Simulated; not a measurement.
# V_Br (−1) in a 60-atom cell of Na3BrO (Pm-3m), part 2 of 2

Wanted: the geometry of V_Br at charge −1 in Na3BrO (Pm-3m), and the states that it brings. We take a cell of 60 host atoms with 1 Br taken out.

Plane-wave PAW DFT, PBEsol and r2SCAN; relaxation and single points of a defect supercell at fixed charge in a uniform background.

So far: The starting structure; Relaxing the atoms, PBEsol.

## (3) Levels and charges at this geometry

Level of this step: plane-wave PAW DFT, PBEsol; single point of a charged defect supercell on the structure relaxed with PBEsol.

Defect states can disperse in a cell of this size, so the energy is taken again at a 2×2×2 shifted mesh, on the relaxed structure. This run also reports how far each state near the gap is spread.

The sampling is now a 2×2×2 shifted mesh.

Input file qm1.point/input.yaml:

```yaml
crystal:
  checkpoint: "../qm1.relax.run"
  host: checkpoint
total_charge: -1
basis:
  ecutwfc: 420
  xc_grid: 2
hamiltonian:
  xc: pbesol
kpoints:
  mp_grid: { grid: [2, 2, 2], shift: [0.5, 0.5, 0.5] }
scf:
  occupations: { method: fermi_dirac, width: 0.01 }
  max_iter: 80
output:
  forces: true
  eigenvalues: true
  charged_corrections:
    epsilon: 3.26
    static_epsilon: 9.4
    defect_position: [0.666667, 0.666667, 0.5]
  eigenstates: { localisation: true }
  populations: true
  band_densities: [{ bands: [v1, v1] }, { bands: [c1, c1] }]
  write_density: true
  write_potential: true
  volumetric_format: npy
  elf: true
checkpoint:
  read: "../qm1.relax.run"
  write: "../qm1.point.run"
  compress: false
  write_wavefunctions: false
  write_every: 100000
```

Command:

```sh
> dft run input.yaml --threads 4 --pin off --max-ram 7536MiB --backend cpu --events-out ev --progress --plain --runs-dir out
```

Numbers of over 12 decimals in the logs are rounded to 6 here.

What it wrote:

```text
[...]
crystal.checkpoint: the structure is that of <dir>, a `relax` run, at its step 4: its result, under pbesol at a charge of -1 e; 59 atoms read, 0 with a starting moment; crystal.structure_sha256 for this input is
[...]
Crystal: 59 atoms, lattice volume = 1124.429 Å³
Basis set: ecut = 420 eV, 22007 PW (Γ), exchange–correlation on 144×180×128 points (8 copies of the dense FFT grid, shifted against one another)
Bands: 296, of which v1, the nominal top of the filled ones, is band 237 counted from 1 (236 counted from 0)
Symmetry: 1 space group operations
[...]
k-points: 4 of 8 (time reversal used)
[...]
SCF iter   1: F=—  HF=-90005.904738 eV  |F-HF|=—  |Δ(HF+E_count)|=         —  Δρ=4.98e-4  dr2=1.46e-2  ethr=1.68e-6  ⟨swp⟩=7.0  Hψ=7741  notcnv=0  defer=2
eigensolver tolerance schedule calibrated: the retry pair's looser diagonalisation under-reported the residual by θ = 0.45 (0.14/decade); [...]
[...]
SCF iter   2: F=—  HF=-90005.902283 eV  |F-HF|=—  |Δ(HF+E_count)|=   2.46e-3  Δρ=2.53e-4  dr2=3.62e-3  ethr=1.60e-6  ⟨swp⟩=2.0  Hψ=1420  notcnv=0
[...]
SCF iter   7: F=-90005.899765 eV  HF=-90005.899765 eV  |F-HF|=2.50e-9  |Δ(HF+E_count)|=   2.86e-8  Δρ=7.03e-7  dr2=8.26e-9  ethr=1.10e-11  ⟨swp⟩=13.2  Hψ=7863  notcnv=0
SCF 1 converged in 7 iterations: F = -90005.899765 eV  dr2 = 8.26e-9
[...]
SCF converged after 7 iterations
Free energy (F): -90005.899765 eV
[...]
Internal energy: -90005.899765 eV  (E = F + TS)
E sigma→0 (E₀):  -90005.899765 eV
Fermi energy:    5.716462 eV
[...]
--- Forces (eV/Å), atoms counted from 1 ---
  atom   1  Na     0.00006292     0.00128398     0.00332807
  atom   2  Na    -0.00507020     0.00805909     0.00216964
  [... 21 atoms left out ...]
  atom  24  Na     0.01590770    -0.03399789     0.00227682
  [... 7 atoms left out ...]
  atom  32  Na    -0.00817701    -0.03145699    -0.00987944
  atom  33  Na    -0.00073374     0.03266985    -0.00825259
  [... 1 atom left out ...]
  atom  35  Na    -0.02209079     0.00839650    -0.01707293
  [... 11 atoms left out ...]
  atom  47  Na     0.00123774    -0.03068846     0.00316089
  atom  48  Na    -0.00242251     0.03196936     0.01153944
  [... 1 atom left out ...]
  atom  50  Na    -0.02205683    -0.00193723     0.01406500
  atom  51  Na     0.02563562    -0.00878028     0.01783290
  [... 1 atom left out ...]
  atom  53  Na    -0.00377768    -0.02235233     0.00473108
  atom  54  Na    -0.01846760     0.03277656    -0.00706022
  [... 5 atoms left out ...]
  max |Σ_I F_I| component: 1.55e-4 eV/Å
--- Charged-cell corrections in eV (Makov–Payne, q = -1.000 e, ε = 3.260 of the electrons, 9.400 with the ions) ---
[...]
E_corr1          = +0.589695  (monopole, q²α_M/2εL)
  F Makov-Payne    = n/a  (the rows are of the electrons' constant alone; dft place-levels tells what screens the charge)
[...]
--- Band table (eV) ---
[...]
[... further k-points left out ...]
--- Löwdin populations: 59 sites ---
  site symbol       q [e]
     0     Na      8.3454
     1     Na      8.3452
  [... 21 atoms left out ...]
    23     Na      8.4110
  [... 7 atoms left out ...]
    31     Na      8.4125
    32     Na      8.4132
  [... 1 atom left out ...]
    34     Na      8.4125
  [... 11 atoms left out ...]
    46     Na      8.4115
    47     Na      8.4126
  [... 1 atom left out ...]
    49     Na      8.4130
    50     Na      8.4140
  [... 1 atom left out ...]
    52     Na      8.4108
    53     Na      8.4106
  [... 5 atoms left out ...]
  spilling = 0.004898 (of n_electrons = 474.000000)
--- Band densities, each state counted as filled ---
  window                                       electrons  max residual (eV)  cut levels
  bands: [v1, v1]                               2.000000             2.9e-9           0
  bands: [c1, c1]                               2.000000             3.3e-4           0
```

Wall time 1.7 min (4 threads of Arm Neoverse V1, shared host); peak memory 5.3 GiB.

Reading the cycles: dr2 is the Hartree energy of the density residual (eV), the measure of convergence; HF is the Harris–Foulkes estimate of the energy, which meets the free energy F at convergence.

Under PBEsol at a 2×2×2 shifted mesh the largest force component on this structure is 0.04 eV/Å.

States next to the filling edge at the first k-point, on the run's own zero (eigenstates.tsv). The participation number counts the atoms that a state is spread over, of 59; bands count from 0.

| spin | band | energy (eV) | occupation | participation | largest share on | share |
| --- | --- | --- | --- | --- | --- | --- |
| both | 231 | 3.127 | 2.00 | 13.8 | O58 | 0.11 |
| both | 232 | 3.129 | 2.00 | 16.7 | O57 | 0.09 |
| both | 233 | 3.136 | 2.00 | 15.5 | O59 | 0.10 |
| both | 234 | 3.184 | 2.00 | 16.4 | O14 | 0.09 |
| both | 235 | 3.192 | 2.00 | 16.7 | O44 | 0.08 |
| both | 236 | 5.263 | 2.00 | 24.4 | Na51 | 0.06 |
| both | 237 | 6.188 | 0.00 | 52.2 | Na32 | 0.03 |
| both | 238 | 6.596 | 0.00 | 41.7 | Na51 | 0.05 |
| both | 239 | 6.883 | 0.00 | 34.3 | Na33 | 0.06 |
| both | 240 | 7.307 | 0.00 | 30.9 | Na32 | 0.08 |
| both | 241 | 7.403 | 0.00 | 45.3 | Br27 | 0.05 |

Under PBEsol at the first k-point of a 2×2×2 shifted mesh, the highest filled state is spread over 24 of 59 atoms, and the lowest empty one, 0.92 eV above it, is spread over 52 of 59 atoms.

Valence electrons by atom (Löwdin), nearest atoms first, with the excess over far atoms of the same element, which can also hold differences between inequivalent host sites (the log counts sites from 0):

| atom | distance from the centre (Å) | electrons | excess |
| --- | --- | --- | --- |
| Na48 | 3.13 | 8.413 | 0.068 |
| Na33 | 3.13 | 8.413 | 0.068 |
| Na47 | 3.14 | 8.412 | 0.066 |
| Na50 | 3.14 | 8.413 | 0.068 |
| Na51 | 3.14 | 8.414 | 0.069 |
| Na32 | 3.14 | 8.412 | 0.067 |
| Na54 | 3.14 | 8.411 | 0.066 |
| Na24 | 3.14 | 8.411 | 0.066 |

Smooth density of the highest filled band in the bc plane at fractional x = 0.667, through the centre, with atoms of Na and Br and O within 0.45 Å of it.

Ten steps, logarithmic in the rise over the least value, from '0' (0.01 × 1e-2 Å⁻³) to '9' (8.24 × 1e-2 Å⁻³), each cell a mean:
```
110122122001101200000134442000001200
110012221011110000000134542000000011
211000100012222100011123321111001122
221000000112344200012233332211001343
321100000122456542013344444320034664
321100001122367884023455555431169874
221100000112235984134566666542169843
111000000111113652245667776653136521
110000000001001111356777777664201100
000001100000000003566777777765420000
100011121000100223567777777776522101
100121021000111443567777777776535311
100021121000111433567777777776524211
100011110000100013567777777766420000
000000000001000002456777777765310000
111000000011102431356677777654113310
111100000111224873135666666542158732
221100001112356995024556665531279864
321100001122467763013445554420157775
321100000122345320012333333320012454
221000000112233200011222222111001233
210001110011221000010123431110000112
110122221001110100000135542000000101
100121022001102200000132132000001210
```
Columns run along b (12.8 Å), rows up along c (9.1 Å). Atoms in or near the plane, at fractional coordinates: Na at (0.42, 0.00), Br at (0.17, 0.00), O at (0.42, 0.25), Na at (0.42, 0.50), Br at (0.17, 0.50), O at (0.42, 0.75), Na at (0.91, 0.00), Br at (0.67, 0.00), O at (0.92, 0.25), Na at (0.91, 0.50), O at (0.92, 0.75).

Smooth density of the lowest empty band in the bc plane at fractional x = 0.667, through the centre, with atoms of Na and Br and O within 0.45 Å of it.

Ten steps, logarithmic in the rise over the least value, from '0' (0.00 × 1e-2 Å⁻³) to '9' (3.93 × 1e-2 Å⁻³), each cell a mean:
```
331255554123323422222344344222213422
332145652133321112221234543122211112
333212221233221112221113321112221112
233332223333234322221001110112222432
223444444432268742211112221112235874
123444444432379863222333333222257995
123444444432258873223444444432258874
133333333332124542234555555543235531
233222222333211222345566666554322211
332124542233321113456666666655421112
332256664123322323556666666665422213
331254354123324543566666666665435532
331255564123323433566666666665424422
332146652133321113456666666665421113
333213321233221113455666666654321112
233332223332112322345556665543223321
123444444332146753234455555432246752
123444444431279974223344444322258985
223444444432379853222222322222246985
233333333332246532221111111112224653
233321122333222212221011210112221222
332124431233321112221124432122221112
332156653133322212222245443222212213
331254354123324422222343044222213432
```
Columns run along b (12.8 Å), rows up along c (9.1 Å). Atoms in or near the plane, at fractional coordinates: Na at (0.42, 0.00), Br at (0.17, 0.00), O at (0.42, 0.25), Na at (0.42, 0.50), Br at (0.17, 0.50), O at (0.42, 0.75), Na at (0.91, 0.00), Br at (0.67, 0.00), O at (0.92, 0.25), Na at (0.91, 0.50), O at (0.92, 0.75).

Valence density in the bc plane at fractional x = 0.667, through the centre, with atoms of Na and Br and O within 0.45 Å of it. It is the smooth field of the valence electrons, not physical close to the nuclei.

Values in e/Å³, 13 rows by 16 columns, each cell a mean:
```
 0  0  1  1  0  0  5  2  0  0  1  1  0  0  6  2
 0  0  0  0  0  0  0  0  0  0  0  0  0  0  0  0
 0  0  0  0  0  0  3  1  0  0  0  0  0  0  3  2
 0  0  0  0  0  0  4  2  0  0  0  0  0  0  4  2
 0  0  0  0  0  0  0  0  0  0  0  0  0  0  0  0
 0  0  1  1  0  0  2  1  0  0  0  0  0  0  3  1
 0  1  1  1  0  0  9  6  0  0  0  0  0  0 12  3
 0  0  1  1  0  0  1  0  0  0  0  0  0  0  1  0
 0  0  0  0  0  0  1  1  0  0  0  0  0  0  1  1
 0  0  0  0  0  0  5  2  0  0  0  0  0  0  5  2
 0  0  0  0  0  0  2  1  0  0  0  0  0  0  2  1
 0  0  1  0  0  0  0  0  0  0  1  0  0  0  0  0
 0  1  1  1  0  0  8  4  0  1  1  1  0  0  9  3
```
Columns run along b (12.8 Å), rows up along c (9.1 Å). Atoms in or near the plane, at fractional coordinates: Na at (0.42, 0.00), Br at (0.17, 0.00), O at (0.42, 0.25), Na at (0.42, 0.50), Br at (0.17, 0.50), O at (0.42, 0.75), Na at (0.91, 0.00), Br at (0.67, 0.00), O at (0.92, 0.25), Na at (0.91, 0.50), O at (0.92, 0.75).

## (4) Levels and charges at this geometry, r2SCAN

r2SCAN on the same structure is run to see how far the result rests on the functional, though not on the errors that semilocal functionals share; the sampling changes too, to one point at (¼, ¼, ¼), so differences hold both changes. This run also reports how far each state near the gap is spread.

The sampling is now one point at (¼, ¼, ¼).

qm1.r2scan/input.yaml, as its differences from qm1.point/input.yaml of step 3:

```diff
@@ -5,8 +5,8 @@
 basis:
-  ecutwfc: 420
+  ecutwfc: 500
   xc_grid: 2
 hamiltonian:
-  xc: pbesol
+  xc: r2scan
 kpoints:
-  mp_grid: { grid: [2, 2, 2], shift: [0.5, 0.5, 0.5] }
+  mp_grid: { grid: [1, 1, 1], shift: [0.25, 0.25, 0.25] }
 scf:
@@ -29,4 +29,3 @@
 checkpoint:
-  read: "../qm1.relax.run"
-  write: "../qm1.point.run"
+  write: "../qm1.r2scan.run"
   compress: false
```

What it wrote:

```text
[...]
Crystal: 59 atoms, lattice volume = 1124.429 Å³
Basis set: ecut = 500 eV, 28611 PW (Γ), exchange–correlation on 150×192×144 points (8 copies of the dense FFT grid, shifted against one another)
Bands: 296, of which v1, the nominal top of the filled ones, is band 237 counted from 1 (236 counted from 0)
Symmetry: 1 space group operations
[...]
k-points: 1
[...]
SCF iter   1: F=—  HF=-91186.574363 eV  |F-HF|=—  |Δ(HF+E_count)|=         —  Δρ=6.66e-3  dr2=2.13e0  dr2_τ=5.75e-1  ethr=1.77e-3  ⟨swp⟩=7.0  Hψ=1182  notcnv=0  defer=6
[...]
SCF iter  11: F=-91186.842044 eV  HF=-91186.842044 eV  |F-HF|=1.63e-9  |Δ(HF+E_count)|=   9.23e-9  Δρ=7.95e-7  dr2=7.97e-9  dr2_τ=4.34e-10  ethr=2.11e-11  ⟨swp⟩=7.0  Hψ=1411  notcnv=0
SCF 1 converged in 11 iterations: F = -91186.842044 eV  dr2 = 7.97e-9
[...]
SCF converged after 11 iterations
Free energy (F): -91186.842044 eV
[...]
[... 5 atoms left out ...]
  max |Σ_I F_I| component: 5.49e-2 eV/Å
[...]
E_corr1          = +0.589695  (monopole, q²α_M/2εL)
[...]
--- Band table (eV) ---
[...]
--- Löwdin populations: 59 sites ---
  site symbol       q [e]
     0     Na      8.3154
     1     Na      8.3147
  [... 21 atoms left out ...]
    23     Na      8.3866
  [... 7 atoms left out ...]
    31     Na      8.3870
    32     Na      8.3868
  [... 1 atom left out ...]
    34     Na      8.3901
  [... 11 atoms left out ...]
    46     Na      8.3849
    47     Na      8.3871
  [... 1 atom left out ...]
    49     Na      8.3908
    50     Na      8.3919
  [... 1 atom left out ...]
    52     Na      8.3850
    53     Na      8.3862
  [... 5 atoms left out ...]
  spilling = 0.004861 (of n_electrons = 474.000000)
--- Band densities, each state counted as filled ---
  window                                       electrons  max residual (eV)  cut levels
  bands: [v1, v1]                               2.000000             3.5e-9           0
  bands: [c1, c1]                               2.000000             1.5e-4           0
[key lines of the parts left out:]
Fermi energy:    6.081879 eV
```

The job ended after 53 s (4 threads; peak memory 2.5 GiB).

Under r2SCAN at one point at (¼, ¼, ¼) the largest force component on this structure is 0.05 eV/Å.

Under r2SCAN at one point at (¼, ¼, ¼), the highest filled state is spread over 21 of 59 atoms, and the lowest empty one, 1.11 eV above it, is spread over 51 of 59 atoms.

Smooth density of the highest filled band in the bc plane at fractional x = 0.667, through the centre, with atoms of Na and Br and O within 0.45 Å of it.

Ten steps, logarithmic in the rise over the least value, from '0' (0.00 × 1e-2 Å⁻³) to '9' (7.04 × 1e-2 Å⁻³), each cell a mean:
```
000122011001101100000134443000001100
100022100011111000000135542000000011
110000000112222100001123322110000122
210000000122344200012233333221001343
321000001123456442013444544321034675
321000001122467884024556665531269875
211000000112235984135667776642179843
111000000011113652256777777654146511
110000000000000102467788887765301100
000000000000000013567888888776420000
100000111000000224677888888877522101
100011021000112554678888888877535321
000021011000111444678888888877534311
000011000000000014677888888876521000
000000000000000003567788888776410000
100000000011102431356778877765213310
111000000111214873145677777653058721
321100000112357995134566666541179864
321100000112468663023455555431157775
321100000012355310012344443320012454
221100000001233200011223322110001233
211000110001111000001124432100000122
110000222000100100000135542000000101
100121022000001200000132233000001210
```
Columns run along b (12.8 Å), rows up along c (9.1 Å). Atoms in or near the plane, at fractional coordinates: Na at (0.42, 0.00), Br at (0.17, 0.00), O at (0.42, 0.25), Na at (0.42, 0.50), Br at (0.17, 0.50), O at (0.42, 0.75), Na at (0.91, 0.00), Br at (0.67, 0.00), O at (0.92, 0.25), Na at (0.91, 0.50), O at (0.92, 0.75).

From the caveats of place-levels on the PBEsol run of this state at a 2×2×2 shifted mesh, each cut to its opening words:

- charge −1: it parts from the run at its places by a charge that spreads by about 1.8 Å along one vector (1.6 Å or more is wide), by its potential at epsilon 3.26, taken [...]
- charge −1: a band-filling correction moves a carrier to the host's band edge, which changes its energy by -0.152 eV

## (5) What came out

```
charge                                                                     : −1
total moment                                                               : none, the run has no spin polarisation
energy gained in the first finished relaxation of this state as set up     : 0.37 eV, from the randomly displaced start
largest displacement from the ideal sites (PBEsol)                         : 0.08 Å
atoms nearest to the centre (PBEsol)                                       : Na 3.13, Na 3.13, Na 3.14, Na 3.14, Na 3.14, Na 3.14, Na 3.14, Na 3.14, Na 3.15, Na 3.15, Na 3.16, Na 3.16 Å
highest filled state at the first k-point (PBEsol, 2×2×2 shifted mesh)     : spread over 24 of 59 atoms
lowest empty state at the first k-point (PBEsol, 2×2×2 shifted mesh)       : 0.92 eV above it, spread over 52 of 59 atoms
highest filled state at the first k-point (r2SCAN, one point at (¼, ¼, ¼)) : spread over 21 of 59 atoms
lowest empty state at the first k-point (r2SCAN, one point at (¼, ¼, ¼))   : 1.11 eV above it, spread over 51 of 59 atoms
```

At charge −1 the cell relaxes by 0.37 eV from its start (a figure that depends in part on that start) in its first finished relaxation; after the last one (PBEsol) atoms stand up to 0.08 Å from the ideal sites; at the first k-point (PBEsol, 2×2×2 shifted mesh) the highest filled state is spread over 24 of 59 atoms and the lowest empty one lies 0.92 eV above it. place-levels (PBEsol) holds charge −1 at 0 μB (lowest) and 2 μB (0.65 eV over the lowest), and puts (0/−1) at 2.15 eV (with band filling) above the valence top, with a gap of 1.94 eV. The energy fell by 0.370 eV from the randomly displaced start; against the sites as typed, Na33 ends farthest off, by 0.08 Å, once the mean shift is taken out. Against a neutral run at the same places, place-levels reads the difference in charge as wide (1.76 Å where it is widest against the cell, wide from 1.57 Å); the carrier so read can be that of either run. Under PBEsol at a 2×2×2 shifted mesh, the place-levels run that reads this state adds a band-filling term of -0.15 eV, which it does where it finds carriers beyond a band edge of the host. Limits (PBEsol results): PBEsol makes the gap too small and tends to spread out bound carriers.

[Logs are printed without paths, hosts, clocks, repeated set-up lines and the standing remarks that a program may print on its own settings, such as how far it seeks lower states.]

[Hosts, paths, dates, database ids (printed as entryN), source tags and the programs' standing remarks are cut or masked in the printed files.]

[A defect's name tells the site on which it was built; relaxed atoms can leave that site.]

[For some hosts the program warned that the k-mesh of the response run may be too coarse for force constants and the static dielectric constant; such warnings are not shown here.]
